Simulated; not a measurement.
# Mn2P (P-62m): relaxation for a chemical potential

Aim: the relaxed structure and energy per atom of Mn2P (P-62m), a reference for formation energies.

Main program and level: unnamed code; plane-wave PAW DFT, r2SCAN; relaxation of a reference phase for chemical potentials; PAW set soft_1.

## 1. Starting point

Symmetry: P-62m, No. 189, hexagonal system. Conventional cell: a = 6.077 Å, b = 6.077 Å, c = 3.238 Å, α = 90.00°, β = 90.00°, γ = 120.00°. Mn has 5 P at 2.42 to 2.47 Å and 6 Mn at 2.66 to 2.67 Å nearest. Nearest to Mn lie 4 P at 2.24 to 2.30 Å and 8 Mn at 2.66 to 2.69 Å. P has 9 Mn at 2.30 to 2.47 Å nearest. P has 9 Mn at 2.24 to 2.42 Å nearest. Farther neighbours are not listed.

## 2. Reference phase

Cell and atoms are relaxed together, until forces and stress fall under their thresholds.

r2scan/input.yaml

```yaml
crystal:
  lattice:
    - [6.0770139, 0.0, 0.0]
    - [-3.0385069, 5.2628484, 0.0]
    - [0.0, 0.0, 3.2383761]
  atoms:
    - { symbol: Mn, position: [0.60224194, 0.0, 0.5], spin: 4.0 }
    - { symbol: Mn, position: [0.39775806, 0.39775806, 0.5], spin: 4.0 }
    - { symbol: Mn, position: [0.0, 0.60224194, 0.5], spin: 4.0 }
    - { symbol: Mn, position: [0.0, 0.25533474, 0.0], spin: 4.0 }
    - { symbol: Mn, position: [0.74466526, 0.74466526, 0.0], spin: 4.0 }
    - { symbol: Mn, position: [0.25533474, 0.0, 0.0], spin: 4.0 }
    - { symbol: P, position: [0.66666667, 0.33333333, 0.0] }
    - { symbol: P, position: [0.33333333, 0.66666667, 0.0] }
    - { symbol: P, position: [0.0, 0.0, 0.5] }
magnetization:
  spin_polarized: true
basis:
  ecutwfc: 500
  xc_grid: 2
hamiltonian:
  xc: r2scan
  pseudopotentials: { kind: paw, paw: { folder: soft_1 } }
kpoints:
  mp_grid: { grid: [8, 8, 12] }
scf:
  occupations: { method: fermi_dirac, width: 0.05 }
  max_iter: 150
output:
  forces: true
  stress: true
relax:
  f_tol: 0.01
  max_steps: 60
  cell: {}
checkpoint:
  write: "../r2scan.run"
  compress: false
  write_wavefunctions: false
  write_every: 100000
```

Started as:

```
$ dft run input.yaml --threads 4 --pin off --max-ram 6594MiB --backend cpu --events-out ev --progress --plain --runs-dir out
```

Numbers of over 12 decimals in the logs are rounded to 6 here.

The log of the run:

```text
[... repeated set-up lines and file paths are left out, and long positions are rounded to six places ...]
Engine: dft, aarch64-unknown-linux-gnu
Pseudopotentials: kind: paw
Pseudopotential: Mn, paw, valence charge 15, recommended cutoff 500 eV (meta_gga), soft_1/Mn.paw
Pseudopotential: P, paw, valence charge 5, recommended cutoff 500 eV (meta_gga), soft_1/P.paw
Functional definition: r2SCAN
  parameter k0 = 0.174
  parameter k1 = 0.065
  parameter a1 = 4.9479
  exchange = r2scan_x(k0 = k0, k1 = k1, a1 = a1)
  correlation = r2scan_c
Crystal: 9 atoms, lattice volume = 103.571 Å³
Basis set: ecut = 500 eV, 2627 PW (Γ), exchange–correlation on 90×90×48 points (8 copies of the dense FFT grid, shifted against one another)
Bands: 78, of which v1, the nominal top of the filled ones, is band 53 counted from 1 (52 counted from 0)
Symmetry: 12 space group operations
Space group: P-62m (ITA 189), of the structure as read, at distance tolerance 4.7e-5 Å
Magnetic group: BNS 189.221 (UNI 1451), of the structure as read, at distance tolerance 4.7e-5 Å
k-points: 70 of 768 (time reversal used)
Non-local potential: Mn, projectors of the file, l = 0: 3, l = 1: 2, l = 2: 3, l = 3: 1
Non-local potential: P, projectors of the file, l = 0: 2, l = 1: 2, l = 2: 1
PAW form: soft (Blöchl's): semilocal exchange-correlation on the pseudo side does not see the compensation charge
PAW frozen core: Mn, regenerated for the run's functional (the file was generated under x = pbe(κ = 0.804, μ = 0.219515), c = pbe(β = 0.066725))
PAW frozen core: P, regenerated for the run's functional (the file was generated under x = pbe(κ = 0.804, μ = 0.219515), c = pbe(β = 0.066725))
PAW one-centre angular grid: Mn, 590 points (default); XC on 160 Gauss nodes
PAW one-centre angular grid: P, 302 points (default); XC on 160 Gauss nodes
Initial density: superposition of atomic densities (chi_scale 0.1, normalization cell, long waves kept (reshape's long-wave potential 0.00 eV rms))
Starting moments: Σ|m| = 24 μB on 6 of 9 sites
Initial wavefunctions: pseudopotential atomic-orbital guess
Functional: x = r2scan, c = r2scan; τ floored in thin density (d = 2e-4 eV/Å³)
iter 1 solved again at ethr=1.07e-3 eV; its pass at ethr=3.10e-3 eV (dr2=1.13e0 eV) is discarded
SCF iter   1: F=—  HF=-25696.244989 eV  |F-HF|=—  |Δ(HF+E_count)|=         —  Δρ=4.28e-2 (↑4.28e-2 ↓4.15e-2)  dr2=1.28e0  dr2_τ=8.94e-2  dr2_m=1.42e0  M=19.233 μB ∫|m|=20.401 μB  β_m=1.00  ethr=1.07e-3  ⟨swp⟩=3.6  Hψ=64819  notcnv=0
Mixer restart at iter 1: flushing history
preconditioner: auto → Kerker (q_TF=auto, 2.735 Å⁻¹)  [metal: Δε(μ)=0.001 eV  Ē_g=9.887 eV  σ=0.050 eV  W_gap=0.01  n_scr=32 (ndim 8)  ℏωp=27.5 eV  f_vac=0.000  D(μ)=4.37/eV (n_scr^D=32)]
spin=Collinear: Kerker preconditioning applied to the charge; magnetization (m = ρ↑ − ρ↓) channel mixes plain (no charge-response kernel on spin).
SCF iter   2: F=—  HF=-25699.001685 eV  |F-HF|=—  |Δ(HF+E_count)|=    2.76e0  Δρ=1.84e-2 (↑1.84e-2 ↓1.82e-2)  dr2=1.26e0  dr2_τ=9.29e-3  dr2_m=1.79e-2  M=18.503 μB ∫|m|=20.254 μB  β_m=1.00  ethr=1.07e-3  ⟨swp⟩=3.2  Hψ=24324  notcnv=0  defer=1115  κ⁻¹=1.0e0(r=1)
SCF iter   3: F=—  HF=-25701.186435 eV  |F-HF|=—  |Δ(HF+E_count)|=    2.18e0  Δρ=1.95e-2 (↑1.27e-2 ↓1.95e-2)  dr2=1.16e0  dr2_τ=8.52e-3  dr2_m=2.66e-2  M=18.090 μB ∫|m|=19.937 μB  β_m=1.00  ethr=1.07e-3  ⟨swp⟩=2.0  Hψ=14651  notcnv=0  defer=1282  κ⁻¹=2.7e-2(r=2)
SCF iter   4: F=—  HF=-25702.844523 eV  |F-HF|=—  |Δ(HF+E_count)|=    1.66e0  Δρ=1.83e-2 (↑9.38e-3 ↓1.83e-2)  dr2=9.61e-1  dr2_τ=6.29e-3  dr2_m=4.38e-2  M=17.576 μB ∫|m|=19.486 μB  β_m=1.00  ethr=1.07e-3  ⟨swp⟩=2.0  Hψ=12952  notcnv=0  defer=1282  κ⁻¹=4.1e-3(r=3)
SCF iter   5: F=—  HF=-25705.390814 eV  |F-HF|=—  |Δ(HF+E_count)|=    2.55e0  Δρ=7.35e-3 (↑7.35e-3 ↓7.22e-3)  dr2=1.84e-1  dr2_τ=1.96e-3  dr2_m=2.60e-2  M=15.746 μB ∫|m|=17.562 μB  β_m=1.00  ethr=9.15e-4  ⟨swp⟩=2.7  Hψ=17615  notcnv=0  defer=1278  κ⁻¹=6.9e-4(r=4)
SCF iter   6: F=—  HF=-25705.857849 eV  |F-HF|=—  |Δ(HF+E_count)|=         —  Δρ=1.37e-2 (↑1.37e-2 ↓9.34e-3)  dr2=7.53e-2  dr2_τ=2.17e-3  dr2_m=1.10e-1  M=15.352 μB ∫|m|=16.890 μB  β_m=1.00  ethr=1.75e-4  ⟨swp⟩=2.1  Hψ=22073  notcnv=0  defer=1458
Mixer restart at iter 6: flushing history
SCF iter   7: F=—  HF=-25705.803767 eV  |F-HF|=—  |Δ(HF+E_count)|=   5.41e-2  Δρ=5.57e-3 (↑5.57e-3 ↓3.76e-3)  dr2=5.18e-2  dr2_τ=6.06e-4  dr2_m=9.02e-3  M=15.293 μB ∫|m|=16.781 μB  β_m=1.00  ethr=7.18e-5  ⟨swp⟩=2.0  Hψ=16141  notcnv=0  defer=1464  κ⁻¹=1.0e0(r=1)
SCF iter   8: F=—  HF=-25705.867650 eV  |F-HF|=—  |Δ(HF+E_count)|=   6.39e-2  Δρ=2.84e-3 (↑2.84e-3 ↓2.37e-3)  dr2=2.84e-2  dr2_τ=2.39e-4  dr2_m=4.61e-4  M=15.257 μB ∫|m|=16.703 μB  β_m=1.00  ethr=4.93e-5  ⟨swp⟩=2.3  Hψ=17831  notcnv=0  defer=1464  κ⁻¹=4.0e-2(r=2)
SCF iter   9: F=—  HF=-25705.952894 eV  |F-HF|=—  |Δ(HF+E_count)|=   8.52e-2  Δρ=1.02e-3 (↑8.54e-4 ↓1.02e-3)  dr2=2.99e-3  dr2_τ=3.45e-5  dr2_m=1.53e-4  M=15.205 μB ∫|m|=16.599 μB  β_m=1.00  ethr=2.70e-5  ⟨swp⟩=2.0  Hψ=20166  notcnv=0  defer=1464  κ⁻¹=6.8e-3(r=3)
SCF iter  10: F=—  HF=-25705.952344 eV  |F-HF|=—  |Δ(HF+E_count)|=   5.50e-4  Δρ=7.07e-4 (↑5.57e-4 ↓7.07e-4)  dr2=1.38e-3  dr2_τ=1.23e-5  dr2_m=2.19e-5  M=15.201 μB ∫|m|=16.596 μB  β_m=1.00  ethr=2.84e-6  ⟨swp⟩=2.4  Hψ=18312  notcnv=0  defer=1464  κ⁻¹=1.5e-3(r=4)
SCF iter  11: F=—  HF=-25705.954845 eV  |F-HF|=—  |Δ(HF+E_count)|=   2.50e-3  Δρ=2.41e-4 (↑2.17e-4 ↓2.41e-4)  dr2=1.70e-4  dr2_τ=1.81e-6  dr2_m=5.31e-6  M=15.210 μB ∫|m|=16.616 μB  β_m=1.00  ethr=1.32e-6  ⟨swp⟩=2.0  Hψ=19916  notcnv=0  defer=1464  κ⁻¹=3.8e-4(r=5)
SCF iter  12: F=—  HF=-25705.954929 eV  |F-HF|=—  |Δ(HF+E_count)|=   8.43e-5  Δρ=1.91e-4 (↑1.85e-4 ↓1.91e-4)  dr2=1.24e-4  dr2_τ=1.10e-6  dr2_m=8.63e-7  M=15.209 μB ∫|m|=16.613 μB  β_m=1.00  ethr=1.62e-7  ⟨swp⟩=1.8  Hψ=11834  notcnv=0  defer=1464  κ⁻¹=9.8e-5(r=6)
SCF iter  13: F=—  HF=-25705.954999 eV  |F-HF|=—  |Δ(HF+E_count)|=   6.99e-5  Δρ=1.16e-4 (↑9.91e-5 ↓1.16e-4)  dr2=2.78e-5  dr2_τ=3.76e-7  dr2_m=4.41e-6  M=15.208 μB ∫|m|=16.608 μB  β_m=1.00  ethr=1.18e-7  ⟨swp⟩=2.0  Hψ=17864  notcnv=0  defer=1464  κ⁻¹=5.5e-5(r=7)
SCF iter  14: F=—  HF=-25705.955020 eV  |F-HF|=—  |Δ(HF+E_count)|=   2.10e-5  Δρ=4.82e-5 (↑4.82e-5 ↓4.02e-5)  dr2=2.73e-6  dr2_τ=5.96e-8  dr2_m=7.08e-7  M=15.208 μB ∫|m|=16.609 μB  β_m=1.00  ethr=2.65e-8  ⟨swp⟩=2.0  Hψ=17813  notcnv=0  defer=1464  κ⁻¹=1.8e-5(r=8)
[...]
relax step   5: F+E_penalty+E_count = -25706.10590071 eV  Δ(F+E_penalty+E_count) = -5.215e-5 eV  max|allowed force component| = 1.094e-3 eV/Å  Δτ_max = 0.0016 Å  P = -0.001 GPa  Ω = 108.106 Å³  energy of the carried Pulay correction = -3.680e-3 eV  (9 SCF iters, dr2 threshold 4.90e-8 eV, accepted)
Basis set: ecut = 500 eV, 2713 PW (Γ), exchange–correlation on 90×90×50 points (8 copies of the dense FFT grid, shifted against one another)
Initial wavefunctions: pseudopotential atomic-orbital guess (no wavefunctions were taken with the density)
iter 1 solved again at ethr=3.49e-7 eV; its pass at ethr=3.10e-3 eV (dr2=3.66e-4 eV) is discarded
SCF iter   1: F=—  HF=-25706.110068 eV  |F-HF|=—  |Δ(HF+E_count)|=         —  Δρ=1.69e-4 (↑1.69e-4 ↓9.77e-5)  dr2=4.46e-5  dr2_τ=2.21e-6  dr2_m=1.74e-6  M=15.447 μB ∫|m|=16.992 μB  β_m=1.00  ethr=3.49e-7  ⟨swp⟩=3.1  Hψ=74519  notcnv=0
SCF iter   2: F=—  HF=-25706.110159 eV  |F-HF|=—  |Δ(HF+E_count)|=   9.11e-5  Δρ=9.59e-5 (↑9.59e-5 ↓4.45e-5)  dr2=4.83e-6  dr2_τ=7.22e-7  dr2_m=2.17e-6  M=15.445 μB ∫|m|=16.990 μB  β_m=1.00  ethr=4.25e-8  ⟨swp⟩=2.0  Hψ=15163  notcnv=0  κ⁻¹=1.0e0(r=1)
SCF iter   3: F=—  HF=-25706.110172 eV  |F-HF|=—  |Δ(HF+E_count)|=   1.26e-5  Δρ=3.52e-5 (↑3.52e-5 ↓3.40e-5)  dr2=5.26e-7  dr2_τ=2.78e-7  dr2_m=7.21e-9  M=15.446 μB ∫|m|=16.991 μB  β_m=1.00  ethr=4.60e-9  ⟨swp⟩=2.0  Hψ=17294  notcnv=0  κ⁻¹=1.4e-2(r=2)
SCF iter   4: F=—  HF=-25706.110182 eV  |F-HF|=—  |Δ(HF+E_count)|=   1.06e-5  Δρ=2.34e-5 (↑2.33e-5 ↓2.34e-5)  dr2=1.67e-7  dr2_τ=1.27e-7  dr2_m=1.90e-8  M=15.446 μB ∫|m|=16.991 μB  β_m=1.00  ethr=5.01e-10  ⟨swp⟩=2.0  Hψ=18109  notcnv=0  κ⁻¹=6.7e-4(r=3)
SCF iter   5: F=—  HF=-25706.110192 eV  |F-HF|=—  |Δ(HF+E_count)|=   9.80e-6  Δρ=7.39e-6 (↑7.39e-6 ↓7.37e-6)  dr2=6.82e-8  dr2_τ=1.04e-8  dr2_m=1.17e-9  M=15.446 μB ∫|m|=16.991 μB  β_m=1.00  ethr=1.59e-10  ⟨swp⟩=2.1  Hψ=18444  notcnv=0  κ⁻¹=8.4e-5(r=4)
SCF iter   6: F=—  HF=-25706.110193 eV  |F-HF|=—  |Δ(HF+E_count)|=   1.20e-6  Δρ=6.38e-6 (↑6.38e-6 ↓4.70e-6)  dr2=1.02e-7  dr2_τ=2.30e-9  dr2_m=2.21e-9  M=15.446 μB ∫|m|=16.991 μB  β_m=1.00  ethr=6.49e-11  ⟨swp⟩=2.0  Hψ=16406  notcnv=0  κ⁻¹=3.9e-5(r=5)
SCF iter   7: F=—  HF=-25706.110194 eV  |F-HF|=—  |Δ(HF+E_count)|=   7.16e-7  Δρ=4.31e-6 (↑4.31e-6 ↓3.17e-6)  dr2=5.43e-8  dr2_τ=2.32e-10  dr2_m=5.72e-10  M=15.446 μB ∫|m|=16.991 μB  β_m=1.00  ethr=6.49e-11  ⟨swp⟩=2.0  Hψ=17282  notcnv=0  κ⁻¹=2.3e-5(r=6)
SCF iter   8: F=—  HF=-25706.110194 eV  |F-HF|=—  |Δ(HF+E_count)|=   2.15e-7  Δρ=1.82e-6 (↑1.82e-6 ↓1.43e-6)  dr2=8.99e-9  dr2_τ=7.01e-11  dr2_m=2.25e-10  M=15.446 μB ∫|m|=16.992 μB  β_m=1.00  ethr=5.18e-11  ⟨swp⟩=2.6  Hψ=18135  notcnv=0  κ⁻¹=1.1e-5(r=7)
SCF iter   9: F=—  HF=-25706.110194 eV  |F-HF|=—  |Δ(HF+E_count)|=   8.33e-8  Δρ=4.67e-7 (↑4.67e-7 ↓4.41e-7)  dr2=7.07e-10  dr2_τ=5.63e-12  dr2_m=1.84e-11  M=15.446 μB ∫|m|=16.992 μB  β_m=1.00  ethr=8.56e-12  ⟨swp⟩=2.0  Hψ=18221  notcnv=0  κ⁻¹=2.3e-6(r=8)
SCF iter  10: F=—  HF=-25706.110194 eV  |F-HF|=—  |Δ(HF+E_count)|=   1.89e-8  Δρ=1.55e-7 (↑1.48e-7 ↓1.55e-7)  dr2=3.69e-11  dr2_τ=1.17e-12  dr2_m=1.76e-12  M=15.447 μB ∫|m|=16.992 μB  β_m=1.00  ethr=1.00e-12  ⟨swp⟩=2.4  Hψ=18542  notcnv=0  κ⁻¹=3.9e-6(r=8)
SCF iter  11: F=—  HF=-25706.110194 eV  |F-HF|=—  |Δ(HF+E_count)|=   1.33e-9  Δρ=9.95e-8 (↑9.95e-8 ↓9.43e-8)  dr2=8.99e-12  dr2_τ=6.52e-13  dr2_m=5.95e-13  M=15.447 μB ∫|m|=16.992 μB  β_m=1.00  ethr=1.00e-12  ⟨swp⟩=2.2  Hψ=14699  notcnv=0  κ⁻¹=5.1e-6(r=8)
SCF iter  12: F=-25706.110194 eV  HF=-25706.110194 eV  |F-HF|=7.28e-12  |Δ(HF+E_count)|=  2.00e-10  Δρ=4.49e-8 (↑4.29e-8 ↓4.49e-8)  dr2=8.50e-12  dr2_τ=4.83e-14  dr2_m=2.55e-14  M=15.447 μB ∫|m|=16.992 μB  ethr=1.00e-12  ⟨swp⟩=3.0  Hψ=31563  notcnv=0
SCF 6 converged in 12 iterations: F = -25706.110194 eV  dr2 = 8.50e-12
relax step   6: F+E_penalty+E_count = -25706.11019449 eV  Δ(F+E_penalty+E_count) = -4.294e-3 eV  max|allowed force component| = 1.073e-3 eV/Å  Δτ_max = 0.0000 Å  P = +0.029 GPa  Ω = 108.106 Å³  stress off target by 4.75e-2 GPa  SCF on the basis re-selected at this cell (its energy is not comparable with the rows above)  (12 SCF iters)
basis re-selected at this cell: Δ(F+E_penalty+E_count) = -4.294e-3 eV, ΔP = +0.030 GPa vs the last step (what re-selecting the basis moved, of the pressure what is left beyond the Pulay correction that the steps carried, after the strain that the cell walked [...]
an SCF from ferrimagnetic starting moments (4.00, 4.00, 4.00, -4.00, 4.00, 4.00, 0.00, 0.00, 0.00 Bohr magnetons, atom by atom) was not made, so that it is not known whether that order lies lower: the deck asks for what bars it, or types moments that do [...]
SCF converged after 12 iterations
Stability not checked: this state was not tested for a lower state beside it, because the mixer in use, unlike msr1, does not test its closes by its own steps (another_mixer; see scf.mixing.algorithm and scf.lower_state_search)
Magnetization: 15.4465 μB (60.2233 up, 44.7767 down)
Absolute magnetization: 16.9917 μB (∫|ρ↑−ρ↓|, with the PAW one-centre terms)
Spin contamination: 0.4330 ħ² per cell (⟨S²⟩ above its minimum at these occupations)
Per-site moments (μB) at R_I (Å): [(3.087018, 1.012709), (3.087018, 1.012709), (3.087018, 1.012709), [... 6 left out ...]
Free energy (F): -25706.110194 eV
Harris-Foulkes:  -25706.110194 eV  (|F-HF|=7.28e-12)
Internal energy: -25706.063659 eV  (E = F + TS)
E sigma→0 (E₀):  -25706.086927 eV
Entropy (-TS):   -0.046535 eV (-5.171 meV/atom)
Fermi energy:    16.860922 eV
--- Per-component energies (eV) ---
  E_band       = -1242.878180
  E_kinetic    = 2143.439648
  E_local      = -13070.498949  (includes V_loc(G=0)·N_el)
  E_nonlocal   = 2869.489387
  E_hartree    = 5063.528186
  E_xc         = -838.623462
  E_vxc        = -1134.595229  (∫ρ·V_xc dr)
  E_paw        = -9745.078432  (= ΣΔE_a)
  E_vpaw       = -2253.980309  (= ΣTr[D̂ρ^β])
  E_aug_tail   = 0.000462  (compensation charges beyond the density's cutoff)
  E_vtau       = 76.210122  (kinetic-family band-sum trace: ∫τ·v_τ [+ j·A + Jᵃ·Aᵃ] dr)
  E_ewald      = -12126.349717
  E_core_change = -1.970781  (= ΣΔE_core)
  E_smearing   = -0.046535  (= −TS)
  E_closure    = -0.000000  (closes the sum)
  Σ components = -25706.110194   (vs F -25706.110194, Δ=0.00e0)
--- Forces (eV/Å), atoms counted from 1 ---
  atom   1  Mn     0.00107274    -0.00000000    -0.00000000
  atom   2  Mn    -0.00053637    -0.00092902    -0.00000000
  atom   3  Mn    -0.00053637     0.00092902     0.00000000
  atom   4  Mn     0.00001737    -0.00003009     0.00000000
  atom   5  Mn     0.00001737     0.00003009     0.00000000
  atom   6  Mn    -0.00003474     0.00000000    -0.00000000
  atom   7  P      0.00000000     0.00000000    -0.00000000
  atom   8  P      0.00000000     0.00000000     0.00000000
  atom   9  P     -0.00000000    -0.00000000     0.00000000
  max |Σ_I F_I| component: 2.95e-17 eV/Å
--- Stress (GPa, compression-positive) ---
        0.019187       0.000000      -0.000000
        0.000000       0.019187       0.000000
       -0.000000       0.000000       0.047459
  P = ⅓ Tr σ = 0.0286 GPa (0.286 kbar)
--- Relaxed structure (5 steps of the walk, 5 accepted, 1 SCFs on fresh bases) ---
  F+E_penalty+E_count = -25706.11019449 eV   max|allowed force component| = 1.073e-3 eV/Å   (the final SCF, on the basis selected at the relaxed cell)
  cell:  # Å, volume = 108.1056 Å³
    - [6.112413, -2.9035668433126413e-8, 0]
    - [-3.056206, 5.293505, 0]
    - [0, 0, 3.341122]
  atoms:
    - { symbol: Mn, position: [0.598350, 0, 0.500000] }
    - { symbol: Mn, position: [0.401650, 0.401650, 0.500000] }
    - { symbol: Mn, position: [1.1102230246251565e-16, 0.598350, 0.500000] }
    - { symbol: Mn, position: [0, 0.258024, 0] }
    - { symbol: Mn, position: [0.741976, 0.741976, 0] }
    - { symbol: Mn, position: [0.258024, 0, 0] }
    - { symbol: P, position: [0.666667, 0.333333, 0] }
    - { symbol: P, position: [0.333333, 0.666667, 0] }
    - { symbol: P, position: [0, 0, 0.500000] }
```

The job ended after 8.1 min (4 threads of Arm Neoverse V2, shared host; peak memory 1.3 GiB).

Step by step:

| step | energy less that of the first step (eV) | largest force component (eV/Å) | pressure (GPa) | volume (Å³) |
| --- | --- | --- | --- | --- |
| 1 | 0.0000 | 0.5248 | 8.72 | 103.57 |
| 2 | -0.1214 | 0.3240 | 3.25 | 106.25 |
| 3 | -0.1504 | 0.0681 | 0.28 | 107.93 |
| 4 | -0.1508 | 0.0280 | 0.04 | 108.08 |
| 5 | -0.1509 | 0.0011 | 0.00 | 108.11 |
| 6* | -0.1552 | 0.0011 | 0.03 | 108.11 |

Relaxation steps marked * repeat the geometry before them on a plane-wave basis chosen anew for their cell, so energy and pressure can jump there.

Forces are held to the 12 operations that the run works with; a distortion that breaks them can't arise in this run.

| conventional cell, symmetrised | before | after | change |
| --- | --- | --- | --- |
| a (Å) | 6.077 | 6.112 | +0.6 % |
| b (Å) | 6.077 | 6.112 | +0.6 % |
| c (Å) | 3.238 | 3.341 | +3.2 % |
| volume (Å³/atom) | 11.51 | 12.01 | +4.4 % |

The atoms that moved most (Å, as changes of fractional coordinates times the final cell):

```csv
atom,dx,dy,dz,length
Mn1,-0.024,0.000,0.000,0.024
Mn2,0.012,0.021,0.000,0.024
Mn3,0.012,-0.021,0.000,0.024
Mn4,-0.008,0.014,0.000,0.016
Mn6,0.016,0.000,0.000,0.016
Mn5,-0.008,-0.014,0.000,0.016
```

Final coordinates:

```xyz
9
Lattice="6.1124 0.0000 0.0000 -3.0562 5.2935 0.0000 0.0000 0.0000 3.3411" Properties=species:S:1:pos:R:3 pbc="T T T"
Mn    3.6574    0.0000    1.6706
Mn    1.2275    2.1261    1.6706
Mn   -1.8287    3.1674    1.6706
Mn   -0.7886    1.3658    0.0000
Mn    2.2676    3.9277    0.0000
Mn    1.5771    0.0000    0.0000
P     3.0562    1.7645    0.0000
P     0.0000    3.5290    0.0000
P     0.0000    0.0000    1.6706
```

This step gave:

| Quantity | Value |
| --- | --- |
| total moment | 15.45 μB |
| integral of the absolute spin density | 16.99 μB |
| spin contamination | 0.4330 |
| energy per atom on the program's zero | -2856.2319 eV |

Site moment by atom:

```csv
atom,site moment (μB)
Mn1,3.09
Mn2,3.09
Mn3,3.09
Mn4,2.10
Mn5,2.10
Mn6,2.10
P7,-0.14
P8,-0.14
P9,-0.11
```

The relaxation ends with a largest force component of 0.0011 eV/Å and a pressure of 0.03 GPa.

## 3. What came out

```json
{
 "formation energy from Mn (gamma-Mn, layered antiferromagnet) and P (black phosphorus)": "-0.544 eV/atom",
 "volume per atom, start and end": "11.51 and 12.01 Å³",
 "cell vectors at the end, lengths": "6.112, 6.112, 3.341 Å",
 "total moment per atom": "1.72 μB"
}
```

**Reading.** The cell grew by 4.4 % in volume. First to last step the energy falls by 0.155 eV, across changes of basis; the largest move, 0.024 Å, is that of Mn1 and 2 other atoms alike. The energy per atom is on the program's own zero and has a meaning only in differences between runs alike. One magnetic start was tried, so a lower magnetic order may exist.

[Logs are printed without paths, hosts, clocks, repeated set-up lines and the standing remarks that a program may print on its own settings, such as how far it seeks lower states.]

[Elemental Th, Pa, Ac and Ra were run at their measured lattice, without relaxation.]

[Hosts, paths, dates, database ids (printed as entryN), source tags and the programs' standing remarks are cut or masked in the printed files.]
